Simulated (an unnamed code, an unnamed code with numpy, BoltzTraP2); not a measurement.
# How the level of theory moves the band edges of SnSe2, part 2 of 2

Aim: how much do the gap and the masses of SnSe2 depend on the level of theory, and what does each level cost?

unnamed code; DFT PBEsol, scalar-relativistic, plane waves, PAW (the session's first sound run).

So far, gap on the ground-state mesh (eV): step 2 (the cell as tabulated, PBEsol) 0.479; step 4 (self-consistent run, PBE with spin–orbit coupling, PBE spin-orbit) 0.511; step 6 (self-consistent run, BLYP) 0.531; step 8 (self-consistent run, r2SCAN) 0.838; step 10 (ground state, PBE) 0.552.

## Step 11: Curvature at the band edges, PBE (continued)

Principal masses from central differences at 0.008 and 0.03 1/Å; none where several bands meet, where no mass tensor could be fitted or where the gap at the point is too small for a parabola. Band extrema:

| band | point | k1 | k2 | k3 | valleys in the zone | degeneracy | E - E_VBM (eV) | direct gap there (eV) | m1 (m_e) | m2 (m_e) | m3 (m_e) | DOS mass of one valley (m_e) | conductivity mass (m_e) | non-parabolicity (1/eV) |
| --- | --- | --- | --- | --- | --- | --- | --- | --- | --- | --- | --- | --- | --- | --- |
| conduction | (0,0.45,0.34) | 0 | 0.4499 | 0.3441 | 6 | 1 | 0.5219 | 1.194 | 0.185 | 0.286 | 0.619 | 0.32 | 0.285 | - |
| conduction | Γ | 0 | 0 | 0 | 1 | 1 | 0.9526 | 1.099 | 0.0987 | 0.0987 | 0.109 | 0.102 | 0.102 | 0.69 |
| conduction | K | 0.3333 | 0.3333 | 0 | 2 | 1 | 1.038 | 2.787 | 0.365 | 0.669 | 0.669 | 0.547 | 0.524 | - |
| valence | Γ-K 0.24 | 0.0802 | 0.0802 | 0 | 6 | 1 | 0 | 2.095 | 0.347 | 1.53 | 1.9 | 1 | 0.738 | - |

The gap goes from 0.45 eV at the first level to 0.52 eV.

## Step 12: Ground state, LDA

The same cell under LDA, so that only the level of theory changes.

This step: DFT LDA, scalar-relativistic, plane waves, PAW (unnamed code).

Contents of input.yaml:

```yaml
crystal:
  lattice:
    - [3.8110001075, 0.0, 0.0]
    - [-1.9055000537, 3.3004229069, 0.0]
    - [0.0, 0.0, 6.136]
  atoms:
    - { symbol: Sn, position: [0.0, 0.0, 0.0] }
    - { symbol: Se, position: [0.3333333333, 0.6666666667, 0.2588430553] }
    - { symbol: Se, position: [0.6666666667, 0.3333333333, 0.7411569447] }
kpoints:
  mp_grid: { grid: [9, 9, 6] }
hamiltonian:
  xc: lda
scf:
  occupations: { method: gaussian, width: 0.01 }
output:
  forces: true
  stress: true
  eigenvalues: true
  populations: true
```

Command:

```bash
$ dft run input.yaml --threads 4 --pin off --max-ram 9216MiB --backend cpu --events-out ev --progress --plain --runs-dir out
```

Elapsed: 2.6 s, on 4 threads of Arm Neoverse V1, shared host; peak memory 0.43 GiB; 9.6 s of CPU time.

Numbers from this step:

```
free energy                         : -16647.0156 eV
pressure                            : -1.418 GPa
energy per atom                     : -5549.0052 eV
gap on the ground-state mesh        : 0.4058 eV
direct gap on the ground-state mesh : 0.8868 eV
```

Against step 10 (now LDA), the gap on the ground-state mesh goes from 0.552 to 0.406 eV and the direct gap on the ground-state mesh goes from 1.10 eV to 0.887 eV.

## Step 13: Curvature at the band edges, LDA

input.yaml, the sections that differ from step 12:

```yaml
scf:
  occupations: { method: gaussian, width: 0.01 }
  n_extra_bands: 9
output:
  eigenvalues: true
  eigenstates:
    kpoints:
      - [0.0, 0.449493733, 0.343860687]
      - [0.004852316, 0.447067575, 0.343860687]
      - [0.0, 0.453695961, 0.343860687]
      - [0.0, 0.449493733, 0.351673284]
      - [0.003431106, 0.450749604, 0.343860687]
      - [0.003431106, 0.444806755, 0.343860687]
      - [0.003431106, 0.44777818, 0.349385027]
      - [0.003431106, 0.44777818, 0.338336346]
      [... 204 more points cut here ...]
checkpoint:
  read: start.run
  write: ck
  compress: false
  write_wavefunctions: false
  write_every: 100000
# crystal, kpoints, hamiltonian: as in step 12
```

The job ended after 6.2 s (4 threads; peak memory 0.5 GiB).

This step gave:

* gap: 0.3761 eV
* least direct gap at the extrema: 0.8868 eV

Principal masses from central differences at 0.008 and 0.03 1/Å; none where several bands meet, where no mass tensor could be fitted or where the gap at the point is too small for a parabola. Band extrema:

| band | point | k1 | k2 | k3 | valleys in the zone | degeneracy | E - E_VBM (eV) | direct gap there (eV) | m1 (m_e) | m2 (m_e) | m3 (m_e) | DOS mass of one valley (m_e) | conductivity mass (m_e) | non-parabolicity (1/eV) |
| --- | --- | --- | --- | --- | --- | --- | --- | --- | --- | --- | --- | --- | --- | --- |
| conduction | (0,0.45,0.34) | 0 | 0.4495 | 0.3439 | 6 | 1 | 0.3761 | 1.054 | 0.177 | 0.256 | 0.606 | 0.302 | 0.268 | - |
| conduction | Γ | 0 | 0 | 0 | 1 | 1 | 0.7289 | 0.8868 | 0.0859 | 0.0859 | 0.0885 | 0.0867 | 0.0867 | 0.79 |
| conduction | K | 0.3333 | 0.3333 | 0 | 2 | 1 | 0.8916 | 2.675 | 0.354 | 0.628 | 0.628 | 0.519 | 0.499 | - |
| valence | Γ-K 0.24 | 0.0806 | 0.0806 | 0 | 6 | 1 | 0 | 1.958 | 0.342 | 1.51 | 1.93 | 0.998 | 0.73 | - |

The gap goes from 0.45 eV at the first level to 0.38 eV.

## Step 14: The levels side by side

This step: a comparison of the levels above (unnamed code with numpy post-processing).

Conductivity masses. Electrons: from the curvature at the edge. Holes: thermal values at 300 K, over all valleys and branches. CPU times add up the ground-state, band and mass runs of each level on shared hosts; where the first level's ground state is a relaxation, they do not compare like with like.

| level | gap (eV) | VBM | CBM | electron conductivity mass (mₑ) | hole conductivity mass (mₑ) | CPU (s) |
| --- | --- | --- | --- | --- | --- | --- |
| PBEsol, PAW | 0.449 | Γ–K at 0.24 | k = (0, 0.45, 0.34) | 0.274 | 0.728 | 123 |
| PBE, spin-orbit coupling, PAW | 0.476 | k = (0, 0.15, -0.06) | k = (0, 0.45, 0.34) | 0.289 | 0.91 | 1061 |
| BLYP, PAW | 0.503 | Γ–K at 0.24 | k = (0, 0.45, 0.35) | 0.292 | 0.75 | 86 |
| r2SCAN, PAW | 0.809 | Γ–K at 0.24 | k = (0, 0.45, 0.34) | 0.3 | 0.736 | 164 |
| PBE, PAW | 0.522 | Γ–K at 0.24 | k = (0, 0.45, 0.34) | 0.285 | 0.737 | 85 |
| LDA, PAW | 0.376 | Γ–K at 0.24 | k = (0, 0.45, 0.34) | 0.268 | 0.725 | 85 |

## Step 15: Outcome

* PBEsol, PAW: gap 0.45 eV, Γ–K at 0.24 to k = (0, 0.45, 0.34), electron conductivity mass 0.274 mₑ
* PBE, spin-orbit coupling, PAW: gap 0.48 eV, k = (0, 0.15, -0.06) to k = (0, 0.45, 0.34), electron conductivity mass 0.289 mₑ
* BLYP, PAW: gap 0.50 eV, Γ–K at 0.24 to k = (0, 0.45, 0.35), electron conductivity mass 0.292 mₑ
* r2SCAN, PAW: gap 0.81 eV, Γ–K at 0.24 to k = (0, 0.45, 0.34), electron conductivity mass 0.3 mₑ
* PBE, PAW: gap 0.52 eV, Γ–K at 0.24 to k = (0, 0.45, 0.34), electron conductivity mass 0.285 mₑ
* LDA, PAW: gap 0.38 eV, Γ–K at 0.24 to k = (0, 0.45, 0.34), electron conductivity mass 0.268 mₑ

**Reading.** The electron mass moves less than the gap (0.27 to 0.3 mₑ), so the choice among these levels matters little for it. At the common cell the levels leave pressures from -1.4 to 7.3 GPa; each relaxed on its own would give another gap. Spin–orbit coupling changes the gap by -0.05 eV. The widest gap comes from a level without spin–orbit coupling, which acts on the edges that have heavy-atom p or d character. Every level here is semilocal, and such functionals tend to give gaps that are too small, so their spread is no measure of the error. All levels share one cell, so the differences come from the level of theory, with the cutoffs and files that go with it.

[Launcher and loader lines and one remark on files are left out of these logs.]

[Logs are printed without paths, hosts, clocks, repeated set-up lines and the standing remarks that a program may print on its own settings, such as how far it seeks lower states.]

[Hosts, paths, dates, database ids (printed as entryN), source tags and the programs' standing remarks are cut or masked in the printed files.]
